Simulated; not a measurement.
# The self-interstitial Na_i (6-fold void) in Na2WO4 (Fd-3m) at charge −1, part 2 of 2

Aim: the structure, spin and electronic states of Na_i (6-fold void) in Na2WO4 (Fd-3m) with charge −1. The model is a cell of 56 host atoms with 1 Na put in.

Plane-wave PAW DFT, PBEsol; relaxation and single points of a defect supercell at fixed charge in a uniform background.

So far: The starting structure; Relaxation, PBEsol.

## 3. Single point on the relaxed structure

Level of this step: plane-wave PAW DFT, PBEsol; single point of a charged defect supercell on the structure relaxed with PBEsol.

Defect states can disperse in a cell of this size, so the energy is taken again at a 2×2×2 shifted mesh, on the relaxed structure. This run also reports how far each state near the gap is spread.

The sampling is now a 2×2×2 shifted mesh.

File qm1.point/input.yaml:

```yaml
crystal:
  checkpoint: "../qm1.relax_smeared.run"
  host: checkpoint
total_charge: -1
basis:
  ecutwfc: 420
  xc_grid: 2
hamiltonian:
  xc: pbesol
kpoints:
  mp_grid: { grid: [2, 2, 2], shift: [0.5, 0.5, 0.5] }
scf:
  occupations: { method: fermi_dirac, width: 0.01 }
  max_iter: 100
output:
  forces: true
  eigenvalues: true
  charged_corrections:
    epsilon: 2.87
    static_epsilon: 6.09
    defect_position: [0.625, 0.398085, 0.351915]
  eigenstates: { localisation: true }
  populations: true
  band_densities: [{ bands: [v1, v1] }, { bands: [c1, c1] }]
  write_density: true
  write_potential: true
  volumetric_format: npy
  elf: true
checkpoint:
  read: "../qm1.relax_smeared.run"
  write: "../qm1.point.run"
  compress: false
  write_wavefunctions: false
  write_every: 100000
```

The run is started by

```sh
dft run input.yaml --threads 4 --pin off --max-ram 7536MiB --backend cpu --events-out ev --progress --plain --runs-dir out
```

Numbers of over 12 decimals in the logs are rounded to 6 here.

Log:

```text
[...]
crystal.checkpoint: the structure is that of <dir>, a `relax` run, at its step 42: its result, under pbesol at a charge of -1 e; 57 atoms read, 0 with a starting moment; crystal.structure_sha256 for this input is
[...]
Crystal: 57 atoms, lattice volume = 755.835 Å³
Basis set: ecut = 420 eV, 14771 PW (Γ), exchange–correlation on 128×128×128 points (8 copies of the dense FFT grid, shifted against one another)
Bands: 286, of which v1, the nominal top of the filled ones, is band 229 counted from 1 (228 counted from 0)
Symmetry: 1 space group operations
[...]
k-points: 4 of 8 (time reversal used)
[...]
Stability of the state it starts from, as read at its close in the unpolarized treatment: not read negative (Ritz values of 1 − χ₀K, real part plus size of imaginary part, from 1.1 to 1.2, by its mixing steps under no symmetry)
[...]
iter 1 solved again at ethr=4.82e-7 eV; its pass at ethr=3.10e-3 eV (dr2=2.21e-3 eV) is discarded
[...]
SCF iter   6: F=-125117.764127 eV  HF=-125117.764127 eV  |F-HF|=2.36e-8  |Δ(HF+E_count)|=   5.47e-9  Δρ=2.09e-6  dr2=3.56e-8  ethr=2.18e-11  ⟨swp⟩=8.0  Hψ=5989  notcnv=0
SCF 1 converged in 6 iterations: F = -125117.764127 eV  dr2 = 3.56e-8
[...]
SCF converged after 6 iterations
Free energy (F): -125117.764127 eV
[...]
Internal energy: -125117.764127 eV  (E = F + TS)
E sigma→0 (E₀):  -125117.764127 eV
Fermi energy:    8.984740 eV
[...]
--- Forces (eV/Å), atoms counted from 1 ---
  atom   1  Na     0.00013284    -0.00058090     0.00061681
  atom   2  Na     0.00030471     0.00082525     0.00064207
  [... 13 atoms left out ...]
  atom  16  Na    -0.00002570     0.00015157     0.00006347
  [... 2 atoms left out ...]
  atom  19  W      0.00045524    -0.00245215    -0.00012393
  [... 4 atoms left out ...]
  atom  24  W     -0.00684131     0.00048804     0.00426874
  [... 6 atoms left out ...]
  atom  31  O     -0.00027542    -0.00243591    -0.00131822
  [... 3 atoms left out ...]
  atom  35  O      0.00081214     0.00358170     0.00115600
  [... 3 atoms left out ...]
  atom  39  O      0.00283195     0.00070567     0.00219644
  [... 7 atoms left out ...]
  atom  47  O      0.00260193     0.00262463     0.00109646
  [... 4 atoms left out ...]
  atom  52  O      0.00085729    -0.00105873     0.00197412
  atom  53  O      0.00174881    -0.00196995    -0.00524048
  [... 3 atoms left out ...]
  atom  57  Na    -0.00082117     0.00196725    -0.00034973
  max |Σ_I F_I| component: 1.03e-4 eV/Å
--- Charged-cell corrections in eV (Makov–Payne, q = -1.000 e, ε = 2.870 of the electrons, 6.090 with the ions) ---
[...]
E_corr1          = +0.781392  (monopole, q²α_M/2εL)
  F Makov-Payne    = n/a  (the rows are of the electrons' constant alone; dft place-levels tells what screens the charge)
[...]
--- Band table (eV) ---
[...]
[... further k-points left out ...]
--- Löwdin populations: 57 sites ---
  site symbol       q [e]
     0     Na      8.2794
     1     Na      8.2642
  [... 13 atoms left out ...]
    15     Na      8.2793
  [... 2 atoms left out ...]
    18      W     12.2808
  [... 4 atoms left out ...]
    23      W     12.5359
  [... 6 atoms left out ...]
    30      O      6.7013
  [... 3 atoms left out ...]
    34      O      6.7180
  [... 3 atoms left out ...]
    38      O      6.7773
  [... 7 atoms left out ...]
    46      O      6.9247
  [... 4 atoms left out ...]
    51      O      6.8234
    52      O      6.8224
  [... 3 atoms left out ...]
    56     Na      8.2838
  spilling = 0.004722 (of n_electrons = 458.000000)
--- Band densities, each state counted as filled ---
  window                                       electrons  max residual (eV)  cut levels
  bands: [v1, v1]                               2.000000             1.1e-9           0
  bands: [c1, c1]                               2.000000             1.3e-4           0
```

Elapsed: 56 s, on 4 threads of Arm Neoverse V2, shared host; peak memory 3.8 GiB; 3.6 min of CPU time.

Under PBEsol at a 2×2×2 shifted mesh the largest force component on this structure is 0.01 eV/Å.

States next to the filling edge at the first k-point, on the run's own zero (eigenstates.tsv). The participation number counts the atoms that a state is spread over, of 57; bands count from 0.

| spin | band | energy (eV) | occupation | participation | largest share on | share |
| --- | --- | --- | --- | --- | --- | --- |
| both | 223 | 5.309 | 2.00 | 8.8 | O38 | 0.16 |
| both | 224 | 5.464 | 2.00 | 5.5 | O47 | 0.28 |
| both | 225 | 5.646 | 2.00 | 7.9 | O30 | 0.21 |
| both | 226 | 5.904 | 2.00 | 5.2 | O30 | 0.29 |
| both | 227 | 6.024 | 2.00 | 5.5 | O30 | 0.28 |
| both | 228 | 8.410 | 2.00 | 6.4 | W18 | 0.25 |
| both | 229 | 9.589 | 0.00 | 14.7 | W21 | 0.13 |
| both | 230 | 9.593 | 0.00 | 13.6 | W21 | 0.14 |
| both | 231 | 9.608 | 0.00 | 16.6 | W19 | 0.14 |
| both | 232 | 9.637 | 0.00 | 12.2 | W22 | 0.18 |
| both | 233 | 9.659 | 0.00 | 13.5 | W20 | 0.16 |

Under PBEsol at the first k-point of a 2×2×2 shifted mesh, the highest filled state is spread over 6 of 57 atoms, and the lowest empty one, 1.18 eV above it, is spread over 15 of 57 atoms.

Löwdin populations of the atoms near the centre, and their excess over far atoms of the same element, which can also hold differences between inequivalent host sites (the log counts sites from 0):

| atom | distance from the centre (Å) | electrons | excess |
| --- | --- | --- | --- |
| Na57 | 1.96 | 8.284 | 0.016 |
| O47 | 2.01 | 6.925 | 0.177 |
| W19 | 2.05 | 12.281 | -0.001 |
| O31 | 2.06 | 6.701 | -0.047 |
| O39 | 2.20 | 6.777 | 0.029 |
| O52 | 2.37 | 6.823 | 0.075 |
| O35 | 2.40 | 6.718 | -0.030 |
| O53 | 2.46 | 6.822 | 0.074 |

Smooth density of the highest filled band in the ac plane at fractional y = 0.398, through the centre, with atoms of Na and O within 0.45 Å of it.

Values in Å⁻³, 13 rows by 16 columns, each cell a mean:
```
0.00 0.00 0.00 0.00 0.00 0.00 0.00 0.00 0.00 0.00 0.00 0.00 0.00 0.00 0.00 0.00
0.00 0.00 0.00 0.00 0.00 0.00 0.00 0.00 0.00 0.00 0.00 0.00 0.00 0.00 0.00 0.00
0.00 0.00 0.00 0.00 0.00 0.00 0.00 0.00 0.00 0.00 0.00 0.00 0.00 0.00 0.00 0.00
0.00 0.00 0.00 0.00 0.00 0.00 0.00 0.00 0.00 0.00 0.00 0.00 0.00 0.00 0.00 0.00
0.00 0.00 0.00 0.00 0.00 0.00 0.00 0.00 0.03 0.04 0.00 0.00 0.00 0.00 0.00 0.00
0.00 0.00 0.00 0.00 0.00 0.00 0.01 0.01 0.06 0.11 0.03 0.01 0.00 0.00 0.00 0.00
0.00 0.00 0.00 0.00 0.00 0.00 0.02 0.02 0.00 0.01 0.02 0.01 0.00 0.00 0.00 0.00
0.00 0.00 0.00 0.00 0.00 0.01 0.00 0.00 0.00 0.00 0.00 0.00 0.00 0.00 0.00 0.00
0.00 0.00 0.00 0.00 0.00 0.00 0.01 0.00 0.00 0.00 0.00 0.00 0.00 0.00 0.00 0.00
0.00 0.00 0.00 0.00 0.00 0.00 0.00 0.00 0.00 0.00 0.00 0.00 0.00 0.00 0.00 0.00
0.00 0.00 0.00 0.00 0.00 0.00 0.00 0.00 0.00 0.00 0.00 0.00 0.00 0.00 0.00 0.00
0.00 0.00 0.00 0.00 0.00 0.00 0.00 0.00 0.00 0.00 0.00 0.00 0.00 0.00 0.00 0.00
0.00 0.00 0.00 0.00 0.00 0.00 0.00 0.00 0.00 0.00 0.00 0.00 0.00 0.00 0.00 0.00
```
Columns run along a (9.1 Å), rows up along c (9.1 Å). Atoms in or near the plane, at fractional coordinates: Na at (0.12, 0.37), Na at (0.61, 0.85), Na at (0.37, 0.12), Na at (0.87, 0.63), O at (0.12, 0.64), O at (0.64, 0.13), O at (0.35, 0.87), O at (0.86, 0.36), O at (0.10, 0.11), O at (0.59, 0.57), O at (0.36, 0.38), O at (0.87, 0.88).

Smooth density of the lowest empty band in the ac plane at fractional y = 0.398, through the centre, with atoms of Na and O within 0.45 Å of it.

Ten steps, logarithmic in the rise over the least value, from '_' (0.00 × 1e-2 Å⁻³) to '@' (9.55 × 1e-2 Å⁻³), each cell a mean:
```
@@##==..________________________..............::**@@
++==::..______..::..______________......::--++--::++
::..__________..--::__________....__..::--++##**--..
________________::::::..______..::__..::--==##**==__
__________________....__________..__....::--====::__
__________....______________________....::::::::..__
______________________________________..........____
____..::..______________________________..__________
____..::::____________________..____________....____
______......________________..--::__________..______
________..______......______..::..__________________
________________......__________________........____
______________________....______________..::::..____
________________________________________::====::..__
..__....________....____________________::++++--::..
........________..::____________________..==****==--
::......____________________________::--::..==++==::
::::::::....________________....____--====::....::..
..::------..______________..::----::::====--..______
..--****==::..____________..--++****::::::::..______
..==##%%++::..____________..::++####==..______......
::::++##++::..______________....--++--..________..::
**==--==--..__________________..::--::..______..==**
@@##--..______________________....::....______--##@@
```
Columns run along a (9.1 Å), rows up along c (9.1 Å). Atoms in or near the plane, at fractional coordinates: Na at (0.12, 0.37), Na at (0.61, 0.85), Na at (0.37, 0.12), Na at (0.87, 0.63), O at (0.12, 0.64), O at (0.64, 0.13), O at (0.35, 0.87), O at (0.86, 0.36), O at (0.10, 0.11), O at (0.59, 0.57), O at (0.36, 0.38), O at (0.87, 0.88).

Valence density in the ac plane at fractional y = 0.398, through the centre, with atoms of Na and O within 0.45 Å of it. It is the smooth field of the valence electrons, not physical close to the nuclei.

Values in units of 1e0 e/Å³, 13 rows by 16 columns, each cell a mean:
```
0.6 0.2 0.1 0.1 0.2 0.6 0.5 0.1 0.1 0.3 0.2 0.1 0.2 1.3 2.0 1.0
0.2 0.1 0.0 0.1 0.6 2.9 2.2 0.3 0.5 8.4 6.2 0.3 0.4 3.5 5.0 1.1
0.1 0.1 0.1 0.1 0.3 1.0 0.8 0.2 0.3 5.0 3.7 0.2 0.1 0.6 0.9 0.3
0.1 0.6 0.8 0.3 0.1 0.1 0.1 0.0 0.1 0.1 0.1 0.0 0.0 0.3 0.4 0.1
0.3 2.0 2.8 0.6 0.1 0.0 0.0 0.1 0.5 1.2 0.6 0.1 0.2 5.1 7.4 0.5
0.1 0.6 0.7 0.2 0.1 0.1 0.1 0.3 1.6 4.5 1.8 0.2 0.1 1.6 2.4 0.2
0.0 0.1 0.1 0.1 0.1 0.4 0.5 0.3 0.5 1.1 0.5 0.1 0.1 0.2 0.2 0.1
0.2 3.3 3.4 0.3 0.5 2.4 2.2 0.5 0.1 0.1 0.1 0.1 0.3 1.7 1.7 0.3
0.2 3.1 3.3 0.2 0.4 2.1 1.9 0.3 0.1 0.0 0.0 0.1 0.5 2.7 2.7 0.4
0.1 0.1 0.1 0.1 0.1 0.2 0.2 0.1 0.0 0.1 0.2 0.2 0.2 0.4 0.4 0.1
0.4 1.5 1.0 0.2 0.1 2.1 2.9 0.2 0.1 0.9 1.9 0.8 0.2 0.1 0.1 0.1
1.2 4.9 3.1 0.4 0.2 5.5 7.6 0.4 0.2 1.3 3.1 1.0 0.1 0.1 0.1 0.2
1.1 1.3 0.8 0.1 0.1 0.3 0.4 0.1 0.1 0.2 0.4 0.2 0.1 0.1 0.3 0.8
```
Columns run along a (9.1 Å), rows up along c (9.1 Å). Atoms in or near the plane, at fractional coordinates: Na at (0.12, 0.37), Na at (0.61, 0.85), Na at (0.37, 0.12), Na at (0.87, 0.63), O at (0.12, 0.64), O at (0.64, 0.13), O at (0.35, 0.87), O at (0.86, 0.36), O at (0.10, 0.11), O at (0.59, 0.57), O at (0.36, 0.38), O at (0.87, 0.88).

## 4. One more run at this charge

The first relaxation is repeated from another random start, with a change in its input.

File qm1.try0/input.yaml:

```yaml
crystal:
  lattice:
    - [9.1091061, 0.0, 0.0]
    - [0.0, 9.1091061, 0.0]
    - [0.0, 0.0, 9.1091061]
  atoms:
    - { symbol: Na, position: [0.125, 0.375, 0.375] }
    - { symbol: Na, position: [0.125, 0.875, 0.875] }
[... 5 atom lines left out ...]
    - { symbol: Na, position: [0.875, 0.625, 0.375] }
    - { symbol: Na, position: [0.375, 0.375, 0.125] }
[... 6 atom lines left out ...]
    - { symbol: Na, position: [0.625, 0.625, 0.125] }
[... 2 atom lines left out ...]
    - { symbol: W, position: [0.75, 0.25, 0.25] }
[... 4 atom lines left out ...]
    - { symbol: W, position: [0.5, 0.5, 0.5] }
[... 6 atom lines left out ...]
    - { symbol: O, position: [0.63671203, 0.36328797, 0.13671203] }
[... 3 atom lines left out ...]
    - { symbol: O, position: [0.63671203, 0.13671203, 0.36328797] }
[... 3 atom lines left out ...]
    - { symbol: O, position: [0.86328797, 0.36328797, 0.36328797] }
[... 7 atom lines left out ...]
    - { symbol: O, position: [0.61328797, 0.38671203, 0.61328797] }
[... 4 atom lines left out ...]
    - { symbol: O, position: [0.61328797, 0.61328797, 0.38671203] }
    - { symbol: O, position: [0.38671203, 0.38671203, 0.38671203] }
[... 3 atom lines left out ...]
    - { symbol: Na, position: [0.625, 0.398085, 0.351915] }
  host:
    repeats: [1, 1, 1]
    atoms:
      - { symbol: Na, position: [0.125, 0.375, 0.375] }
      - { symbol: Na, position: [0.125, 0.875, 0.875] }
      # ... 54 more atoms of the perfect host
total_charge: -1
basis:
  ecutwfc: 420
  xc_grid: 2
hamiltonian:
  xc: pbesol
kpoints:
  mp_grid: { grid: [1, 1, 1], shift: [0.25, 0.25, 0.25] }
scf:
  occupations: { method: fermi_dirac, width: 0.01 }
  max_iter: 100
output:
  forces: true
  charged_corrections:
    epsilon: 2.87
    static_epsilon: 6.09
    defect_position: [0.625, 0.398085, 0.351915]
relax:
  f_tol: 0.02
  max_steps: 40
  random_displacement: { amplitude: 0.05, seed: 3770 }
  constraints:
    - { sites: [0, 1, 2, 3, 5, 6, 9, 11, 12, 13, 16, 17, 19, 20, 21, 22, 24, 25, 26, 27, 28, 29, 31, 32, 33, 35, 36, 37, 39, 40, 41, 42, 43, 44, 45, 47, 48, 49, 50, 53, 54, 55], fix: xyz }
```

Log:

```text
[...]
Crystal: 57 atoms, lattice volume = 755.835 Å³
Basis set: ecut = 420 eV, 14771 PW (Γ), exchange–correlation on 128×128×128 points (8 copies of the dense FFT grid, shifted against one another)
Bands: 286, of which v1, the nominal top of the filled ones, is band 229 counted from 1 (228 counted from 0)
Symmetry: 1 space group operations
k-points: 1
[...]
SCF iter   1: F=—  HF=-125112.577728 eV  |F-HF|=—  |Δ(HF+E_count)|=         —  Δρ=3.06e-2  dr2=1.26e1  ethr=1.77e-3  ⟨swp⟩=6.0  Hψ=996  notcnv=0  defer=41
[...]
SCF iter  40: F=-125110.920624 eV  HF=-125110.920628 eV  |F-HF|=4.88e-6  |Δ(HF+E_count)|=   6.20e-7  Δρ=2.44e-5  dr2=5.73e-6  ethr=2.18e-9  ⟨swp⟩=3.0  Hψ=769  notcnv=0
SCF 1 converged in 40 iterations: F = -125110.920624 eV  dr2 = 5.73e-6
[...]
relax step   1: F+E_penalty+E_count = -125110.92062360 eV  Δ(F+E_penalty+E_count) = +0.000e0 eV  max|allowed force component| = 9.906e0 eV/Å  Δτ_max = 0.0000 Å  (40 SCF iters, dr2 threshold 1.00e-5 eV, accepted)
[...]
relax step   2: F+E_penalty+E_count = -125112.92756233 eV  Δ(F+E_penalty+E_count) = -2.007e0 eV  max|allowed force component| = 2.493e0 eV/Å  Δτ_max = 0.1541 Å  (15 SCF iters, dr2 threshold 1.00e-4 eV, accepted)
[...]
relax step   5: F+E_penalty+E_count = -125113.72618544 eV  Δ(F+E_penalty+E_count) = -3.119e-1 eV  max|allowed force component| = 1.455e0 eV/Å  Δτ_max = 0.1943 Å  (11 SCF iters, dr2 threshold 1.00e-4 eV, accepted)
[...]
[... 6 atoms left out ...]
  atom  31  O      0.00615563     0.00774969     0.00308944
  [... 3 atoms left out ...]
  atom  35  O     -0.00576663    -0.00860903     0.00515367
  [... 3 atoms left out ...]
  atom  39  O      0.01018823     0.00958847     0.00203652
  [... 7 atoms left out ...]
  atom  47  O     -0.00320433     0.00760468    -0.00310675
  [... 4 atoms left out ...]
  atom  52  O     -0.00050148     0.00679169     0.00092049
  atom  53  O     -0.00166177    -0.00451020    -0.00280928
[...]
atom  57  Na    -0.00177426    -0.00292219     0.00061527
  max |Σ_I F_I| component: 5.72e-5 eV/Å
[...]
E_corr1          = +0.307619  (monopole, in the medium of both constants, with the held ions' static answer)
[...]
--- Band table (eV) ---
[...]
--- Relaxed structure (21 steps of the walk, 21 accepted, 0 SCFs on fresh bases) ---
  F+E_penalty+E_count = -125116.01429984 eV   max|allowed force component| = 1.712e-2 eV/Å
  atoms:
    - { symbol: Na, position: [0.125, 0.375000, 0.375000] }
    - { symbol: Na, position: [0.125, 0.875000, 0.875000] }
[...]
- { symbol: Na, position: [0.652919, 0.652933, 0.094491] }
[...]
- { symbol: W, position: [0.753490, 0.247597, 0.264390] }
[...]
- { symbol: W, position: [0.507068, 0.479018, 0.525221] }
[...]
- { symbol: O, position: [0.653095, 0.351368, 0.120026] }
[...]
- { symbol: O, position: [0.640491, 0.126998, 0.370855] }
    [... 3 atoms left out ...]
    - { symbol: O, position: [0.871908, 0.361541, 0.372031] }
    [... 7 atoms left out ...]
    - { symbol: O, position: [0.630028, 0.366082, 0.629837] }
    [... 4 atoms left out ...]
    - { symbol: O, position: [0.612599, 0.622648, 0.423003] }
    - { symbol: O, position: [0.378474, 0.375758, 0.410015] }
    [... 3 atoms left out ...]
    - { symbol: Na, position: [0.518816, 0.493807, 0.242019] }
[key lines of the parts left out:]
SCF converged after 9 iterations
Free energy (F): -125116.014300 eV
Fermi energy:    9.601622 eV
```

Elapsed: 3.9 min, on 4 threads; peak memory 1.4 GiB; 14 min of CPU time.

The run converged with other settings, drawn as a test and not checked for convergence; the results below rest on the first set.

What was changed: neighbours alone relax (within 3.6 A).

Its energy stands 1.748 eV above that of the sound run.

## 5. What came out

```yaml
charge: −1
total_moment: none, the run has no spin polarisation
energy_gained_in_the_first_finished_relaxation_of_this_state_as_set_up: 7.60 eV, from the start as set up
largest_displacement_from_the_places_given_at_the_start: 1.96 Å
neighbours_of_na57: O 2.12, O 2.21, O 2.23, O 2.23, Na 2.74, Na 2.85 Å
highest_filled_state_at_the_first_k_point: spread over 6 of 57 atoms
lowest_empty_state_at_the_first_k_point: 1.18 eV above it, spread over 15 of 57 atoms
```

**Reading.** At charge −1 the cell relaxes by 7.60 eV from its start (a figure that depends in part on that start) in its first finished relaxation; after the last one (PBEsol) atoms stand up to 1.96 Å from the places given at the start; at the first k-point the highest filled state is spread over 6 of 57 atoms and the lowest empty one lies 1.18 eV above it. The energy fell by 7.604 eV from the randomly displaced start; against the sites as typed, Na57 ends farthest off, by 1.96 Å, once the mean shift is taken out. Na57 ends 1.96 Å from where it was put, so the defect's name tells the start alone. Atoms in the farther half of the cell moved by 0.10 Å (median): the host may distort by itself, the coarse k-points may move its atoms, or the cell is too small for the defect's strain, so these moves and energies may not be those of an isolated defect. Fixed occupations did not converge here, and a width of 0.01 eV did. Keep in mind: PBEsol makes the gap too small and tends to spread out bound carriers; spin–orbit coupling, which can matter with heavy atoms, is left out.

[Logs are printed without paths, hosts, clocks, repeated set-up lines and the standing remarks that a program may print on its own settings, such as how far it seeks lower states.]

[Hosts, paths, dates, database ids (printed as entryN), source tags and the programs' standing remarks are cut or masked in the printed files.]

[A defect's name tells the site on which it was built; relaxed atoms can leave that site.]

[For some hosts the program warned that the k-mesh of the response run may be too coarse for force constants and the static dielectric constant; such warnings are not shown here.]
